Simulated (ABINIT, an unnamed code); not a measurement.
# Au (Gold): phonons and their coupling to the electrons

How strong is the electron-phonon coupling in Au (Gold)?

Method: DFT PBE, scalar-relativistic, plane waves, PseudoDojo norm-conserving pseudopotentials, in ABINIT 10.8.3.

The database entry behind the starting cell differs from later determinations by our own check (0.1 to 0.3 % short, probably kX units), so it need not match the best structure at ambient conditions.

**1. The starting structure**

The structure is cubic, space group Fm-3m (No. 225). The conventional cell has a = 4.070 Å, b = 4.070 Å, c = 4.070 Å, α = 90.00°, β = 90.00°, γ = 90.00°. Nearest to Au lie 12 Au at 2.88 Å.

**2. A first look**

A first run with smearing and empty bands tells whether the crystal has a gap, which decides between fixed occupations and smearing later on.

File probe.abi:

```
# ground state
tolvrs 1.0d-08
prtden 1
prtwf 1

# basis, mesh and filling
ecut 32.0
ngkpt 8 8 8
nshiftk 1
shiftk 0.0 0.0 0.0
istwfk *1
occopt 7
tsmear 0.005
nband 16
nstep 100
diemac 9.0
prtebands 0
prtgsr 0

# cell and atoms
acell 5.4384893 5.4384893 5.4384893
rprim 
    0.0 0.7071067812 0.7071067812
    0.7071067812 0.0 0.7071067812
    0.7071067812 0.7071067812 0.0
ntypat 1
znucl 79
natom 1
typat 1
xred 
    0.0 0.0 0.0
pp_dirpath "./pseudo"
pseudos "Au.upf"
```

On the command line:

```
$ OMP_NUM_THREADS=1 mpirun -n 16 abinit probe.abi > probe.log
```

Numbers of over 12 decimals in the logs are rounded to 6 here.

probe.abo, the main output file:

```text
[banners, grids, parts of the stress and lines that vanish by symmetry left out]
- input  file    -> probe.abi
- output file    -> probe.abo
- root for input  files -> probei
[...]
Symmetries : space group Fm -3 m (#225); Bravais cF (face-center cubic)
[...]
mpw =         995          nfft =       27000          nkpt =          29
[...]
== DATASET  1 ==================================================================
[...]
-    --> not optimal distribution: autoparal keyword recommended in input file <--
[...]
cutoff_energies: {ecut:  32.0, pawecutdg:  -1.0, }
[...]
ETOT  1  -148.15218430651    -1.482E+02 9.066E-02 5.043E+01
 ETOT  2  -148.18402116933    -3.184E-02 1.666E-02 4.402E+01
 ETOT  3  -148.19654722111    -1.253E-02 7.134E-03 3.386E-02
 ETOT  4  -148.19656529766    -1.808E-05 1.275E-03 2.920E-04
 ETOT  5  -148.19656534458    -4.692E-08 3.760E-04 1.053E-05
 ETOT  6  -148.19656534679    -2.208E-09 6.185E-04 4.330E-08
 ETOT  7  -148.19656534680    -1.555E-11 9.776E-05 3.915E-10
 At SCF step    7       vres2   =  3.92E-10 < tolvrs=  1.00E-08 =>converged.
[...]
sigma(1 1)= -3.29578632E-04  sigma(3 2)=  0.00000000E+00
  sigma(2 2)= -3.29578632E-04  sigma(3 1)=  0.00000000E+00
  sigma(3 3)= -3.29578632E-04  sigma(2 1)=  0.00000000E+00
[...]
convergence: {deltae: -1.555E-11, res2:  3.915E-10, residm:  9.776E-05, diffor: null, }
etotal    :  -1.48196565E+02
[...]
sigma(1 1)= -3.29578632E-04  sigma(3 2)=  0.00000000E+00
  sigma(2 2)= -3.29578632E-04  sigma(3 1)=  0.00000000E+00
  sigma(3 3)= -3.29578632E-04  sigma(2 1)=  0.00000000E+00
[...]
- sigma(1 1)= -9.69653812E+00  sigma(3 2)=  0.00000000E+00
- sigma(2 2)= -9.69653812E+00  sigma(3 1)=  0.00000000E+00
- sigma(3 3)= -9.69653812E+00  sigma(2 1)=  0.00000000E+00
[...]
fcart     -0.0000000000E+00 -0.0000000000E+00 -0.0000000000E+00
           strten     -3.2957863190E-04 -3.2957863190E-04 -3.2957863190E-04
================================================================================

[key lines of the parts left out:]
pressure_GPa:   9.6965E+00
```

Run time: 2.6 s. Hardware: 16 MPI ranks of Arm Neoverse V1, shared host; 40 s of CPU time.

Numbers from this step:

- volume per atom: 16.85 Å³
- pressure: 9.697 GPa
- gap on the k-mesh: 0 eV

No gap opens on this mesh, so smearing is kept; the printed pressure holds the stress of the finite basis too.

**3. Relaxing the cell and atoms**

The harmonic expansion needs vanishing forces, and a free crystal bears no stress, so cell and atoms are brought to rest. Stress is more sensitive to the basis than forces are: the last 3 Ha under the cutoff are smoothed with ecutsm, and the cutoff is raised above that of the later runs.

File relax.abi:

```
# relaxation
ionmov 2
optcell 2
dilatmx 1.08
ntime 40
tolmxf 1.0d-05
tolvrs 1.0d-14
prtwf 0
prtden 0
chksymtnons 0

# basis, mesh and filling
ecut 40.0
ecutsm 3.0
ngkpt 16 16 16
nshiftk 1
shiftk 0.0 0.0 0.0
istwfk *1
occopt 7
tsmear 0.01
nband 16
nstep 100
diemac 1000000.0
prtebands 0
prtgsr 0

# cell and atoms
acell 5.4384893 5.4384893 5.4384893
rprim 
    0.0 0.7071067812 0.7071067812
    0.7071067812 0.0 0.7071067812
    0.7071067812 0.7071067812 0.0
ntypat 1
znucl 79
natom 1
typat 1
xred 
    0.0 0.0 0.0
pp_dirpath "./pseudo"
pseudos "Au.upf"
```

On the command line:

```
$ OMP_NUM_THREADS=1 mpirun -n 16 abinit relax.abi > relax.log
```

relax.abo, the main output file:

```text
[banners, grids, parts of the stress and lines that vanish by symmetry left out]
- input  file    -> relax.abi
- output file    -> relax.abo
- root for input  files -> relaxi
[...]
Symmetries : space group Fm -3 m (#225); Bravais cF (face-center cubic)
[...]
mpw =        1763          nfft =       46656          nkpt =         145
[...]
== DATASET  1 ==================================================================
[...]
cutoff_energies: {ecut:  40.0, pawecutdg:  -1.0, }
[...]
ETOT  1  -148.15461099676    -1.482E+02 1.044E-01 8.495E+01
 ETOT  2  -148.18858645107    -3.398E-02 2.066E-02 6.035E+01
 ETOT  3  -148.19862638187    -1.004E-02 2.847E-03 1.413E-02
 ETOT  4  -148.19862942518    -3.043E-06 1.382E-03 6.155E-04
 ETOT  5  -148.19862947741    -5.223E-08 1.158E-03 9.601E-06
[...]
At SCF step    9       vres2   =  6.25E-16 < tolvrs=  1.00E-14 =>converged.
[...]
sigma(1 1)= -3.53607271E-04  sigma(3 2)=  0.00000000E+00
  sigma(2 2)= -3.53607271E-04  sigma(3 1)=  0.00000000E+00
  sigma(3 3)= -3.53607271E-04  sigma(2 1)=  0.00000000E+00
[...]
convergence: {deltae:  6.452E-12, res2:  6.246E-16, residm:  6.557E-05, diffor: null, }
etotal    :  -1.48198629E+02
[...]
ETOT  1  -148.17196938801    -1.482E+02 2.398E-04 1.783E+02
[...]
At SCF step   10       vres2   =  1.11E-16 < tolvrs=  1.00E-14 =>converged.
[...]
sigma(1 1)= -1.56002801E-04  sigma(3 2)=  0.00000000E+00
  sigma(2 2)= -1.56002801E-04  sigma(3 1)=  0.00000000E+00
  sigma(3 3)= -1.56002801E-04  sigma(2 1)=  0.00000000E+00
[...]
convergence: {deltae: -1.876E-12, res2:  1.111E-16, residm:  4.872E-05, diffor: null, }
etotal    :  -1.48199549E+02
[...]
ETOT  1  -148.17977403686    -1.482E+02 1.832E-04 1.274E+02
[...]
At SCF step   10       vres2   =  8.29E-17 < tolvrs=  1.00E-14 =>converged.
[...]
sigma(1 1)= -1.72451926E-05  sigma(3 2)=  0.00000000E+00
  sigma(2 2)= -1.72451926E-05  sigma(3 1)=  0.00000000E+00
  sigma(3 3)= -1.72451926E-05  sigma(2 1)=  0.00000000E+00
[...]
convergence: {deltae: -5.201E-12, res2:  8.292E-17, residm:  1.752E-06, diffor: null, }
etotal    :  -1.48199813E+02
[...]
ETOT  1  -148.19949988858    -1.482E+02 5.057E-05 2.019E+00
[...]
At SCF step    9       vres2   =  3.45E-17 < tolvrs=  1.00E-14 =>converged.
[...]
sigma(1 1)= -1.06123926E-06  sigma(3 2)=  0.00000000E+00
  sigma(2 2)= -1.06123926E-06  sigma(3 1)=  0.00000000E+00
  sigma(3 3)= -1.06123926E-06  sigma(2 1)=  0.00000000E+00
[...]
convergence: {deltae:  6.906E-12, res2:  3.448E-17, residm:  1.189E-04, diffor: null, }
etotal    :  -1.48199816E+02
[...]
ETOT  1  -148.19981512149    -1.482E+02 4.399E-05 8.699E-03
[...]
ETOT  7  -148.19981648464    -2.842E-12 2.799E-05 2.474E-14
 ETOT  8  -148.19981648463     5.514E-12 1.267E-06 5.253E-17
 At SCF step    8       vres2   =  5.25E-17 < tolvrs=  1.00E-14 =>converged.
[...]
sigma(1 1)= -8.16777991E-09  sigma(3 2)=  0.00000000E+00
  sigma(2 2)= -8.16777994E-09  sigma(3 1)=  0.00000000E+00
  sigma(3 3)= -8.16777998E-09  sigma(2 1)=  0.00000000E+00
[...]
convergence: {deltae:  5.514E-12, res2:  5.253E-17, residm:  1.267E-06, diffor: null, }
etotal    :  -1.48199816E+02
[...]
At Broyd/MD step   5, gradients are converged :
[...]
sigma(1 1)= -8.16777991E-09  sigma(3 2)=  0.00000000E+00
  sigma(2 2)= -8.16777994E-09  sigma(3 1)=  0.00000000E+00
  sigma(3 3)= -8.16777998E-09  sigma(2 1)=  0.00000000E+00
[...]
- sigma(1 1)= -2.40304381E-04  sigma(3 2)=  0.00000000E+00
- sigma(2 2)= -2.40304382E-04  sigma(3 1)=  0.00000000E+00
- sigma(3 3)= -2.40304383E-04  sigma(2 1)=  0.00000000E+00
[...]
fcart     -0.0000000000E+00 -0.0000000000E+00 -0.0000000000E+00
           strten     -8.1677799108E-09 -8.1677799385E-09 -8.1677799801E-09
================================================================================

[key lines of the parts left out:]
pressure_GPa:   2.4030E-04
Total energy (etotal) [Ha]= -1.48199816484632E+02
```

The job ended after 48 s (16 MPI ranks).

Step by step:

```tsv
step	energy less that of the first step (eV)	largest force (eV/Å)	volume (Å³)
1	0.0000	0.0000	16.85
2	-0.0250	0.0000	17.40
3	-0.0322	0.0000	17.86
4	-0.0323	0.0000	17.92
5	-0.0323	0.0000	17.92
```

```tsv
conventional cell, symmetrised	before	after	change
a (Å)	4.070	4.154	+2.1 %
b (Å)	4.070	4.154	+2.1 %
c (Å)	4.070	4.154	+2.1 %
volume (Å³/atom)	16.85	17.92	+6.3 %
```

Final coordinates:

```
Au
1.0
     0.00000    2.07710    2.07710
     2.07710    0.00000    2.07710
     2.07710    2.07710    0.00000
Au
1
Direct
  0.00000 0.00000 0.00000
```

This step gave:

| Quantity | Value |
| --- | --- |
| volume per atom | 17.92 Å³ |
| pressure | 2.40e-4 GPa |

The volume changes by +6.3 % in this run and stands +6.3 % from the first cell.

**4. Ground state**

The response is built on these wavefunctions, so the potential is converged far more tightly than an energy would need. Smearing stays on, as the first look found no gap above 0.3 eV.

File gs.abi:

```
# ground state
tolvrs 1.0d-16
prtden 1
prtwf 1

# basis, mesh and filling
ecut 32.0
ngkpt 16 16 16
nshiftk 1
shiftk 0.0 0.0 0.0
istwfk *1
occopt 7
tsmear 0.01
nband 16
nstep 100
diemac 1000000.0
prtebands 0
prtgsr 0

# cell and atoms
acell 5.550999284 5.550999284 5.550999284
rprim 
    0.0 0.7071067812 0.7071067812
    0.7071067812 0.0 0.7071067812
    0.7071067812 0.7071067812 0.0
ntypat 1
znucl 79
natom 1
typat 1
xred 
    0.0 0.0 0.0
pp_dirpath "./pseudo"
pseudos "Au.upf"
```

On the command line:

```
$ OMP_NUM_THREADS=1 mpirun -n 16 abinit gs.abi > gs.log
```

gs.abo, the main output file:

```text
[banners, grids, parts of the stress and lines that vanish by symmetry left out]
- input  file    -> gs.abi
- output file    -> gs.abo
- root for input  files -> gsi
[...]
Symmetries : space group Fm -3 m (#225); Bravais cF (face-center cubic)
[...]
mpw =        1059          nfft =       27000          nkpt =         145
[...]
== DATASET  1 ==================================================================
[...]
cutoff_energies: {ecut:  32.0, pawecutdg:  -1.0, }
[...]
ETOT  1  -148.15795162532    -1.482E+02 1.178E-01 5.074E+01
 ETOT  2  -148.18739895177    -2.945E-02 3.489E-02 3.967E+01
 ETOT  3  -148.19931938306    -1.192E-02 1.330E-02 1.767E-02
 ETOT  4  -148.19932611183    -6.729E-06 1.874E-03 3.314E-04
 ETOT  5  -148.19932616233    -5.050E-08 1.845E-03 7.553E-06
[...]
ETOT  9  -148.19932616336     4.746E-12 4.644E-04 3.321E-15
 ETOT 10  -148.19932616336    -6.253E-13 3.884E-04 3.677E-17
 At SCF step   10       vres2   =  3.68E-17 < tolvrs=  1.00E-16 =>converged.
[...]
sigma(1 1)=  5.32561378E-05  sigma(3 2)=  0.00000000E+00
  sigma(2 2)=  5.32561378E-05  sigma(3 1)=  0.00000000E+00
  sigma(3 3)=  5.32561378E-05  sigma(2 1)=  0.00000000E+00
[...]
convergence: {deltae: -6.253E-13, res2:  3.677E-17, residm:  3.884E-04, diffor: null, }
etotal    :  -1.48199326E+02
[...]
sigma(1 1)=  5.32561378E-05  sigma(3 2)=  0.00000000E+00
  sigma(2 2)=  5.32561378E-05  sigma(3 1)=  0.00000000E+00
  sigma(3 3)=  5.32561378E-05  sigma(2 1)=  0.00000000E+00
[...]
- sigma(1 1)=  1.56684967E+00  sigma(3 2)=  0.00000000E+00
- sigma(2 2)=  1.56684967E+00  sigma(3 1)=  0.00000000E+00
- sigma(3 3)=  1.56684967E+00  sigma(2 1)=  0.00000000E+00
[...]
fcart     -0.0000000000E+00 -0.0000000000E+00 -0.0000000000E+00
           strten      5.3256137757E-05  5.3256137757E-05  5.3256137757E-05
================================================================================

[key lines of the parts left out:]
pressure_GPa:  -1.5668E+00
```

Wall time 8.3 s (16 MPI ranks); 2.2 min of CPU time.

Read from the output:

| Quantity | Value |
| --- | --- |
| pressure | -1.567 GPa |

The cell stands at -1.6 GPa: the relaxation ran with a smoothed and higher cutoff, and the difference is a stress of the finite basis.

(Continued in part 2 of 6.)

[Host names and launcher messages were left out of these logs when they were recorded.]

[Logs are printed without paths, hosts, clocks, repeated set-up lines and the standing remarks that a program may print on its own settings, such as how far it seeks lower states.]

[Hosts, paths, dates, database ids (printed as entryN), source tags and the programs' standing remarks are cut or masked in the printed files.]
